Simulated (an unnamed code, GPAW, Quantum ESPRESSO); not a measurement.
# Bands by layer and vacuum level of monolayer Al2O3, part 8 of 8

Aim: the bands that angle-resolved photoemission would see on monolayer Al2O3, and the vacuum level.

unnamed code, Quantum ESPRESSO 7.5 and GPAW 26.7.0; DFT, LDA, plane-wave PAW, default files, scalar-relativistic (the session's first sound run).

So far. Step 4 (Layer-resolved bands, DOS and potential): The largest force component on a free atom is 0.078 eV/Å. The relaxation held a dispersion term that this run leaves out, so the two needn't agree; the term doesn't enter the levels.

## Step 11: GPAW with atomic orbitals

This step: DFT, LDA, PAW datasets of GPAW, numerical atomic orbitals (LCAO), scalar-relativistic (GPAW 26.7.0).

An atomic-orbital basis pays off in large cells; this run shows what it costs in accuracy.

Contents of run.py:

```python
import json
import numpy as np
from ase import Atoms
from ase.parallel import paropen
from gpaw import GPAW, PW, FermiDirac, Mixer, MixerDif, setup_paths

atoms = Atoms(['O', 'Al', 'O', 'Al', 'O'],
              cell=[[2.884325, 0.0, 0.0], [-1.442162, 2.497899, 0.0], [0.0, 0.0, 19.151437]],
              scaled_positions=[[0.333333, 0.666667, 0.60497], [0.0, -0.0, 0.571327], [0.666667, 0.333333, 0.5], [0.0, -0.0, 0.428673], [0.333333, 0.666667, 0.39503]],
              pbc=(True, True, True))
params = dict(mode='lcao',
              xc='LDA',
              kpts={'size': (12, 12, 1), 'gamma': True},
              occupations=FermiDirac(0.02),
              nbands=-8,
              maxiter=200,
              txt='gs.txt',
              basis='dzp',
              h=0.2,
              mixer=Mixer(0.05, 8, 80))
atoms.calc = calc = GPAW(**params)
atoms.get_potential_energy()
ef = calc.get_fermi_level()
nk, ns = len(calc.get_ibz_k_points()), calc.get_number_of_spins()
out = dict(free=atoms.get_potential_energy(force_consistent=True), ef=ef, nel=calc.get_number_of_electrons(), cell=atoms.cell[:], frac=atoms.get_scaled_positions(wrap=False),
           eig=[[calc.get_eigenvalues(k, s) for k in range(nk)] for s in range(ns)], forces=atoms.get_forces(apply_constraint=False))
out['v'] = calc.get_electrostatic_potential().mean(axis=(0, 1))
out['site_potential'] = calc.get_atomic_electrostatic_potentials()
dos = calc.dos(shift_fermi_level=False)
e = ef + np.arange(-30, 12, 0.05)
out['e'], out['dos'] = e - ef, dos.raw_dos(e, width=0.12)
kpts = [[0.333333, 0.333333, 0.0], [0.316667, 0.316667, 0.0], [0.3, 0.3, 0.0], [0.283333, 0.283333, 0.0], ..., [0.35, 0.3, 0.0]]  # list cut here
bands = calc.fixed_density(kpts=kpts, symmetry='off', txt='bands.txt')
out['band_e'] = [[bands.get_eigenvalues(k, s) for k in range(len(kpts))] for s in range(ns)]
bands.write('bands.gpw', mode='all')
with paropen('out.json', 'w') as f:
    json.dump(out, f, default=lambda a: a.tolist())
```

The run is started by

```bash
> OMP_NUM_THREADS=1 mpirun -n 4 gpaw python run.py > run.log
```

Numbers of over 12 decimals in the logs are rounded to 6 here.

Log:

```text
__  _  _
 | _ |_)|_||  |
 |__||  | ||/\| - 26.7.0

units:  Angstrom and eV
cores:  4
OpenMP: True

Versions:

Paths:

Git-hashes:

OMP_NUM_THREADS: 1

Environment variables:
  GPAW_CPUPY:          False
  GPAW_DEBUG:          False
  GPAW_MPI_BACKEND:    cgpaw
  GPAW_MPI_OPTIONS:    None
  GPAW_NO_C_EXTENSION: False
  GPAW_NO_GPU_MPI:     False
  GPAW_TRACE:          False
  GPAW_USE_GPUS:       False

Input parameters:
  mode=LCAO(),
  basis={'default': 'dzp'},
  h=0.2,
  kpts=MonkhorstPack(size=(12, 12, 1), gamma=True),
  maxiter=200,
  mixer=Pulay(name='pulay', nmaxold=8, beta=0.05, weight=80, sigma=0.015, g_ss=None),
  nbands=-8,
  occupations=Occupations(name='fermi-dirac', width=0.02, fixmagmom=False),
  xc=XC(name='LDA')

        O
       Al

           O

       Al

Atoms  # Å, Bohr magnetons
|   | symbol |         x |        y |         z |    initial magnetic moments |
|---|--------|-----------|----------|-----------|-----------------------------|
| 0 |      O | -0.000001 | 1.665267 | 11.586045 | ( 0.0000,  0.0000,  0.0000) |
| 1 |     Al |  0.000000 | 0.000000 | 10.941733 | ( 0.0000,  0.0000,  0.0000) |
| 2 |      O |  1.442164 | 0.832632 |  9.575719 | ( 0.0000,  0.0000,  0.0000) |
| 3 |     Al |  0.000000 | 0.000000 |  8.209704 | ( 0.0000,  0.0000,  0.0000) |
| 4 |      O | -0.000001 | 1.665267 |  7.565392 | ( 0.0000,  0.0000,  0.0000) |

Unit cell  # Å
| periodic |         x |        y |         z |   lengths |     angles |
|----------|-----------|----------|-----------|-----------|------------|
|      yes |  2.884325 | 0.000000 |  0.000000 |  2.884325 |  90.000000 |
|      yes | -1.442162 | 2.497899 |  0.000000 |  2.884325 |  90.000000 |
|      yes |  0.000000 | 0.000000 | 19.151437 | 19.151437 | 119.999989 |

Number of symmetries: 2
Symmetry operations  # r_c * U_cc + t_c -> r_c
|   | kind |            matrix            |
|---|------|------------------------------|
| 0 |  E   |  1, 0, 0,  0, 1, 0,  0, 0, 1 |
| 1 |  σ   |  1, 0, 0,  0, 1, 0,  0, 0,-1 |

BZ-sampling:
  Number of BZ points: 144
  Number of IBZ points: 74

  Monkhorst-Pack size: [12, 12, 1]
  Monkhorst-Pack shift: [0.041667, 0.041667, 0.0]

K-points  # in reciprocal-cell coordinates
|     |                                coordinates |     weight |
|-----|--------------------------------------------|------------|
|   0 | ( -0.00000000,  -0.00000000,   0.00000000) | 0.00694444 |
|   1 | ( -0.00000000,   0.08333333,   0.00000000) | 0.01388889 |
|   2 | ( -0.00000000,   0.16666667,   0.00000000) | 0.01388889 |
|   3 | ( -0.00000000,   0.25000000,   0.00000000) | 0.01388889 |
|   4 | ( -0.00000000,   0.33333333,   0.00000000) | 0.01388889 |
|   5 | ( -0.00000000,   0.41666667,   0.00000000) | 0.01388889 |
|   6 | ( -0.00000000,   0.50000000,   0.00000000) | 0.00694444 |
|   7 | (  0.08333333,  -0.41666667,   0.00000000) | 0.01388889 |
|   8 | (  0.08333333,  -0.33333333,   0.00000000) | 0.01388889 |
|   9 | (  0.08333333,  -0.25000000,   0.00000000) | 0.01388889 |
| ... |                                            |            |
[...]
basis functions: 65
Spin-components: 1 (collinear spins)
Bands:           20
Projectors:      25
Spin-degeneracy: 2
Datatype:        <class 'complex'>

  Storage: CPU
  Wave functions: 1_539_200 bytes (384_800 per core)

Parallelization:
  kpt:    4
  domain: 1
  band:   1

Density:
  Valence electrons: 24.0
  Components: 1
  Grid points: [12 12 96]
  Charge: 0.0  # |e|

Potential:
  Grid points: [12 12 96]

species:
  O:
    name:    Oxygen
    Z:       8.0
    valence: 6
    core:    2
    charge:  0.0  # [|e|]
    file:    O.LDA.gz
    compensation charges:
      type: gauss
      rc: 0.21  # [Å]
      lmax: 2
    cutoffs:
      filter: 1.17  # [Å]
      core: 0.83  # [Å]
    projectors
    | kind |    occ | energy [eV] | rcut [Å] |
    |------|--------|-------------|----------|
    |   2s |  2.000 |     -23.752 |    0.688 |
    |   2p |  4.000 |      -9.195 |    0.598 |
    |    s |        |       3.459 |    0.688 |
    |    p |        |      18.016 |    0.598 |
    |    d |        |       0.000 |    0.619 |

    LCAO basis set for O:
      Name: dzp
      File: O.dzp.basis.gz
      Number of radial functions: 5
      Number of spherical harmonics: 13
        l=0, rc=4.3438 Bohr: 2s-sz confined orbital
        l=1, rc=5.3906 Bohr: 2p-sz confined orbital
        l=0, rc=2.2969 Bohr: 2s-dz split-valence wave
        l=1, rc=2.8906 Bohr: 2p-dz split-valence wave
        l=2, rc=5.3906 Bohr: d-type Gaussian polarization
      Number of RI-basis functions 0

  Al:
    name:    Aluminium
    Z:       13.0
    valence: 3
    core:    10
    charge:  0.0  # [|e|]
    file:    Al.LDA.gz
    compensation charges:
      type: gauss
      rc: 0.34  # [Å]
      lmax: 2
    cutoffs:
      filter: 1.91  # [Å]
      core: 2.36  # [Å]
    projectors
    | kind |    occ | energy [eV] | rcut [Å] |
    |------|--------|-------------|----------|
    |   3s |  2.000 |      -7.830 |    1.085 |
    |   3p |  1.000 |      -2.783 |    1.085 |
    |    s |        |      19.382 |    1.085 |
    |    p |        |      24.428 |    1.085 |
    |    d |        |       0.000 |    1.085 |

    LCAO basis set for Al:
      Name: dzp
[...]
Spin-degeneracy: 2
Datatype:        <class 'complex'>

  Storage: CPU
  Wave functions: 1_539_200 bytes (384_800 per core)

Parallelization:
  kpt:    4
  domain: 1
  band:   1

Density:
  Valence electrons: 24.0
  Components: 1
  Grid points: [12 12 96]
  Charge: 0.0  # |e|

Potential:
  Grid points: [12 12 96]

species:
  O:
    name:    Oxygen
    Z:       8.0
    valence: 6
    core:    2
    charge:  0.0  # [|e|]
    file:    O.LDA.gz
    compensation charges:
      type: gauss
      rc: 0.21  # [Å]
      lmax: 2
    cutoffs:
      filter: 1.17  # [Å]
      core: 0.83  # [Å]
    projectors
    | kind |    occ | energy [eV] | rcut [Å] |
    |------|--------|-------------|----------|
    |   2s |  2.000 |     -23.752 |    0.688 |
    |   2p |  4.000 |      -9.195 |    0.598 |
    |    s |        |       3.459 |    0.688 |
    |    p |        |      18.016 |    0.598 |
    |    d |        |       0.000 |    0.619 |

    LCAO basis set for O:
      Name: dzp
      File: O.dzp.basis.gz
      Number of radial functions: 5
      Number of spherical harmonics: 13
        l=0, rc=4.3438 Bohr: 2s-sz confined orbital
        l=1, rc=5.3906 Bohr: 2p-sz confined orbital
        l=0, rc=2.2969 Bohr: 2s-dz split-valence wave
        l=1, rc=2.8906 Bohr: 2p-dz split-valence wave
        l=2, rc=5.3906 Bohr: d-type Gaussian polarization
      Number of RI-basis functions 0

  Al:
    name:    Aluminium
    Z:       13.0
    valence: 3
    core:    10
    charge:  0.0  # [|e|]
    file:    Al.LDA.gz
    compensation charges:
      type: gauss
      rc: 0.34  # [Å]
      lmax: 2
    cutoffs:
      filter: 1.91  # [Å]
      core: 2.36  # [Å]
    projectors
    | kind |    occ | energy [eV] | rcut [Å] |
    |------|--------|-------------|----------|
    |   3s |  2.000 |      -7.830 |    1.085 |
    |   3p |  1.000 |      -2.783 |    1.085 |
    |    s |        |      19.382 |    1.085 |
    |    p |        |      24.428 |    1.085 |
    |    d |        |       0.000 |    1.085 |

    LCAO basis set for Al:
      Name: dzp
      File: Al.dzp.basis.gz
      Number of radial functions: 5
      Number of spherical harmonics: 13
        l=0, rc=7.8750 Bohr: 3s-sz confined orbital
        l=1, rc=10.4219 Bohr: 3p-sz confined orbital
        l=0, rc=4.6094 Bohr: 3s-dz split-valence wave
        l=1, rc=6.2812 Bohr: 3p-dz split-valence wave
        l=2, rc=10.4219 Bohr: d-type Gaussian polarization
      Number of RI-basis functions 0

Reference energy: -19240.566820  # eV

eigensolver:
  <gpaw.new.lcao.eigensolver.LCAOEigensolver object at 0x536854f6a900>
density mixing:
  Pulay-Mixer
  Linear mixing parameters: 0.05
  Old densities: 8
  Fourier metric: weight=80, sigma=0.015

occupation numbers:
  Fermi-Dirac:
    width: 0.0200  # eV

FastPoissonSolver using
    Stencil: 8*3+1=25 point O(h^6) finite-difference Laplacian
    FFT axes: [np.int64(0), np.int64(1), np.int64(2)]
    FST axes: []

xc functional:
  name: None
interpolation: tri-quintic # 5. degree polynomial

convergence criteria:
- Maximum [total energy] change in last 3 cyles: 0.0005 eV / valence electron
- Maximum integral of absolute [dens]ity change: 0.0001 electrons / valence electron
- Maximum integral of absolute [eigenst]ate change: 4e-08 eV^2 / valence electron
maximum number of iterations: 200

SCF iterations
|iter     |      energy | eigst |  dens |
|---------|-------------|-------|-------|
|iter:   1|  -39.345250 |      c|       |
|iter:   2|  -38.854265 |      c| -0.83 |
|iter:   3|  -37.419646 |      c| -0.87 |
|iter:   4|  -37.460646 |      c| -1.29 |
|iter:   5|  -37.425713 |      c| -1.37 |
|iter:   6|  -37.373081 |      c| -1.65 |
|iter:   7|  -37.374201 |      c| -2.62 |
|iter:   8|  -37.372812c|      c| -2.54 |
|iter:   9|  -37.372784c|      c| -3.22 |
|iter:  10|  -37.372740c|      c| -3.28 |
|iter:  11|  -37.372740c|      c| -3.93 |
|iter:  12|  -37.372738c|      c| -4.53c|

Converged in 12 steps
Energy contributions relative to reference atoms: (reference = -19240.566820)

Energy contributions:
  Kinetic:          34.808014
  Coulomb:         -29.925857
  Zero:              1.938430
  External:          0.000000
  Xc:              -44.193326
  Entropy:          -0.000000
  Spinorbit:         0.000000
  ----------------------------
  Free energy:     -37.372738
  Extrapolated:    -37.372738

dipole moment: (-5.057073, -8.457388, -0.000000)  # |e|*Ang

Fermi level: -2.843
Eigenvalues  # (at kpt = [-0.000, -0.000, 0.000])
| band index |      eig [eV] | occ [0-2] |
|------------|---------------|-----------|
|          0 |       -22.952 |     2.000 |
|        ... |               |           |
|          4 |        -6.222 |     2.000 |
|          5 |        -5.824 |     2.000 |
|          6 |        -5.797 |     2.000 |
|          7 |        -5.543 |     2.000 |
|          8 |        -5.514 |     2.000 |
|          9 |        -4.818 |     2.000 |
|         10 |        -4.785 |     2.000 |
|         11 |        -4.359 |     2.000 |
|         12 |         0.759 |     0.000 |
|         13 |         3.355 |     0.000 |
|         14 |         3.570 |     0.000 |
|         15 |         6.855 |     0.000 |
|         16 |         7.012 |     0.000 |
|         17 |        10.126 |     0.000 |
|         18 |        10.525 |     0.000 |
|         19 |        10.527 |     0.000 |

Gap: 4.855 eV
Transition (v -> c):
  (s=0, k=52, n=11, [0.33, 0.33, 0.00]) -> (s=0, k=0, n=12, [-0.00, -0.00, 0.00])
Direct/indirect transitions are different
Direct gap: 5.118 eV
Transition at: (s=0, k=0, n=11, [-0.00, -0.00, 0.00])

Forces  # eV/Ang
|        x |        y |        z |
|----------|----------|----------|
| -0.00314 |  0.00179 |  0.52881 |  # O    0
| -0.00251 |  0.00147 | -0.41054 |  # Al   1
|  0.01257 | -0.00726 |  0.00000 |  # O    2
| -0.00251 |  0.00147 |  0.41054 |  # Al   3
| -0.00314 |  0.00179 | -0.52881 |  # O    4


Max RSS: 231.961  # MiB
```

Numbers from this step:

```
free energy                                                         : -37.37 eV
Fermi energy                                                        : -2.843 eV
gap on the k-mesh                                                   : 4.855 eV
ionisation potential, upper face                                    : 8.682 eV
upper vacuum level less the lowest empty level (Kohn–Sham affinity) : 3.827 eV
ionisation potential, lower face                                    : 8.682 eV
```

A(k,E), total over k along the path and E. Zero: valence-band maximum.

Ten even steps from '0' (0.00 eV⁻¹) to '9' (4.44 eV⁻¹), each cell a mean:
```
000000011000000012000000000000
000000001200000110000000000000
000000000020002100000000000000
000000000002320000000000000000
000000000000000000000000000000
000000000000000000000000000000
000000000000000000000000000000
000000000000000000000000000000
000000000000000000000000000000
000000000000000000000000000000
000000000000000000000000000000
333333333333333333321000023333
013333334456765444556766543210
630001332446765532112333321146
013442256699999854333222346210
013235424632123464345655410320
320353344200000225531122343013
236300241000000012131000013521
863233310000000001102322223478
000123333333333333420001000000
445642000000000000045200001344
110000000000000000000466665322
```
Columns: k along the path (Å⁻¹) from 0 to 3.44; rows upwards: E (eV) from -6.45 to 6.95.

Peaks of A(k,E) at the labelled points: for each region the eleven nearest the zero at most, each over 6 % of that point's highest, and the highest may be left out; weight and spread sum the levels within three half widths or 0.3 eV, so near peaks share levels. Peaks of the spectral function, the first 40 of 64 rows:

```csv
point,weight on,E (eV),A (1/eV),weight near the peak,rms spread of levels (eV)
K,total,-5.91,4.126,1,0
K,total,-5.45,4.147,1,0
K,total,-4.35,7.734,3,0.134
K,total,-4.07,4.626,2,0.13
K,total,-2.99,4.042,1,0
K,total,-1.33,4.701,2,0.089
K,total,-1.17,4.687,2,0.089
K,total,-0.01,3.998,1,0
K,top,-5.91,0.718,0.169,0
K,top,-5.45,1.236,0.302,0
K,top,-4.33,2.255,1.005,0.133
K,top,-4.07,2.026,0.917,0.13
K,top,-2.99,1.265,0.312,0
K,top,-1.33,1.106,0.611,0.084
K,top,-1.17,1.757,0.611,0.084
K,top,-0.01,1.415,0.354,0
K,middle,-5.91,1.942,0.481,0
K,middle,-5.45,0.811,0.186,0
K,middle,-4.37,2.654,0.69,0.056
K,middle,-2.99,1.401,0.349,0
K,middle,-1.33,1.763,0.465,0.041
K,middle,-0.01,0.895,0.224,0
Γ,total,-5.07,3.977,1,0
Γ,total,-2.13,4.409,1,0
Γ,total,-1.71,8.499,4,0.142
Γ,total,-1.43,8.401,3,0.127
Γ,total,-0.71,7.931,2,0.016
Γ,total,-0.27,4.3,1,0
Γ,total,4.85,3.984,1,0
Γ,top,-5.07,0.653,0.164,0
Γ,top,-2.13,1.672,0.381,0
Γ,top,-1.71,3.055,1.652,0.14
Γ,top,-1.43,3.874,1.3,0.12
Γ,top,-0.71,1.085,0.255,0.016
Γ,top,-0.27,1.384,0.333,0
Γ,top,4.85,0.656,0.165,0
Γ,middle,-5.07,1.385,0.349,0
Γ,middle,-2.13,0.439,0.089,0
Γ,middle,-1.71,1.793,0.461,0.036
Γ,middle,-0.71,5.278,1.37,0.016
```

From the valence-band maximum. The planar mean, electrostatic potential by z:

z (Å), planar mean, electrostatic potential (eV) and a bar from the least value:
```
        0        8.7 ##############################
        1        8.7 ##############################
        2        8.7 ##############################
        3        8.7 ##############################
        4        8.7 ##############################
        5        8.7 ##############################
        6        8.6 ##############################
        7        4.0 ########################
        8      -13.9 
        9       -1.5 ################
       10       -1.9 ################
       11      -13.9 
       12        0.6 ###################
       13        8.5 ##############################
       14        8.7 ##############################
       15        8.7 ##############################
       16        8.7 ##############################
       17        8.7 ##############################
       18        8.7 ##############################
       19        8.7 ##############################
```

The DOS has structure finer than the step of the table below, so its rows give means over 1 eV, whole bins alone (the curve runs from -20.1 to 7.9 eV). Peaks (eV: height): -16.6: 3.49, -16.2: 6.69, -4.4: 4.35, -2.9: 5.01, -2.1: 5.29, -0.8: 5.05, -0.1: 4.06.

The DOS by E, zero at the valence-band maximum; means over each step:

E (eV), DOS (states/eV/cell) and a bar:
```
      -19       0.21 ##
      -18       0.85 #######
      -17       2.59 #####################
      -16       2.34 ###################
      -15       0.00 
      -14       0.00 
      -13       0.00 
      -12       0.00 
      -11       0.00 
      -10       0.00 
       -9       0.00 
       -8       0.00 
       -7       0.00 
       -6       2.07 #################
       -5       1.72 ##############
       -4       2.03 #################
       -3       3.17 ##########################
       -2       3.65 ##############################
       -1       3.35 ############################
        0       2.01 #################
        1       0.00 
        2       0.00 
        3       0.00 
        4       0.00 
        5       0.10 #
        6       0.17 #
        7       0.34 ###
```

Levels are drawn here with a half width of 0.08 eV, so heights of A(k,E) don't compare between steps with other widths.

## Step 12: The programs side by side

Same cell, functional and SCF mesh; potentials, basis and cutoffs are each program's own. Levels count from each run's own zero. The LCAO run uses a double-zeta polarised basis, which isn't converged: its levels can miss those of plane waves by tenths of an eV or more, filled ones included.

```csv
quantity,unnamed code,QE,GPAW,GPAW LCAO
"ionisation potential, upper face (eV)",8.55,8.55,8.54,8.68
level at K (eV),-2.90,-2.92,-2.92,-2.99
level at K (eV),-1.29,-1.27,-1.31,-1.33
level at K (eV),-1.15,-1.15,-1.17,-1.16
level at K (eV),-0.01,0.00,-0.01,0.00
level at Γ (eV),-1.70,-1.66,-1.70,-1.70
level at Γ (eV),-1.41,-1.38,-1.41,-1.42
level at Γ (eV),-0.68,-0.68,-0.67,-0.69
level at Γ (eV),-0.28,-0.28,-0.28,-0.26
level at M (eV),-2.12,-2.13,-2.15,-2.22
level at M (eV),-1.10,-1.08,-1.12,-1.10
level at M (eV),-0.85,-0.84,-0.86,-0.86
level at M (eV),-0.59,-0.59,-0.61,-0.58
```

## Step 13: Summary of results

- ionisation potential: 8.55 eV
- electron affinity (Kohn–Sham): 3.67 eV

The valence top of monolayer Al2O3 lies 8.55 eV below the vacuum and the lowest empty level 3.67 eV. The gap on the path is indirect, from a point between K and Γ to Γ. The scalar-relativistic gap is 0.12 eV wider than in the crystal as given, the usual direction, since the bands that disperse along the stacking narrow in few sheets; relaxation of the sheet may add to it. At 21.2 eV the valence spectrum has its highest listed peaks within 10.8 eV at 0.7 eV (O 2p), 2.0 eV (O 2p), 4.2 eV (O 2p) and 5.5 eV (O 2p). At 1486.7 eV the valence spectrum has its highest listed peaks within 13 eV at 0.7 eV (O 2p), 2.1 eV (O 2p) and 5.4 eV (mixed, Al 3s leading), and the deeper O 2s line at 16.3 eV is higher still. The shell named is the one with most of the intensity, cross sections included, not always the one with most states there. In the main run, from 1486.7 eV towards hard X-rays the O 2s share grows by 9 points, as its cross section falls more slowly with photon energy than those of the shells it gains on. With PBEsol, the ionisation potential moves from 8.55 to 8.25 eV. The plane-wave programs agree on the ionisation potential, upper face to 0.02 eV. Over the 12 levels in this table, those of QE differ from the unnamed code's by 0.014 eV on average and 0.040 eV at most, matching each to the nearest level within 0.3 eV. Over the 12 levels in this table, those of GPAW differ from the unnamed code's by 0.013 eV on average and 0.025 eV at most, matching each to the nearest level within 0.3 eV. Over the 12 levels in this table, those of GPAW LCAO differ from the unnamed code's by 0.025 eV on average and 0.097 eV at most, matching each to the nearest level within 0.3 eV. The structure comes from a computed Materials Project entry, not from a measurement. The in-plane lattice is the parent's, not this functional's own, and band edges are sensitive to such strain. The affinity uses the Kohn–Sham gap, which is too small, so the true affinity is lower and the true ionisation potential usually higher.

[Logs are printed without paths, hosts, clocks, repeated set-up lines and the standing remarks that a program may print on its own settings, such as how far it seeks lower states.]

[Hosts, paths, dates, database ids (printed as entryN), source tags and the programs' standing remarks are cut or masked in the printed files.]

[Maps of the electrostatic potential energy from the unnamed code leave out the sawtooth potential of an applied field or a dipole correction, so their vacuum need not be flat; work functions include it.]
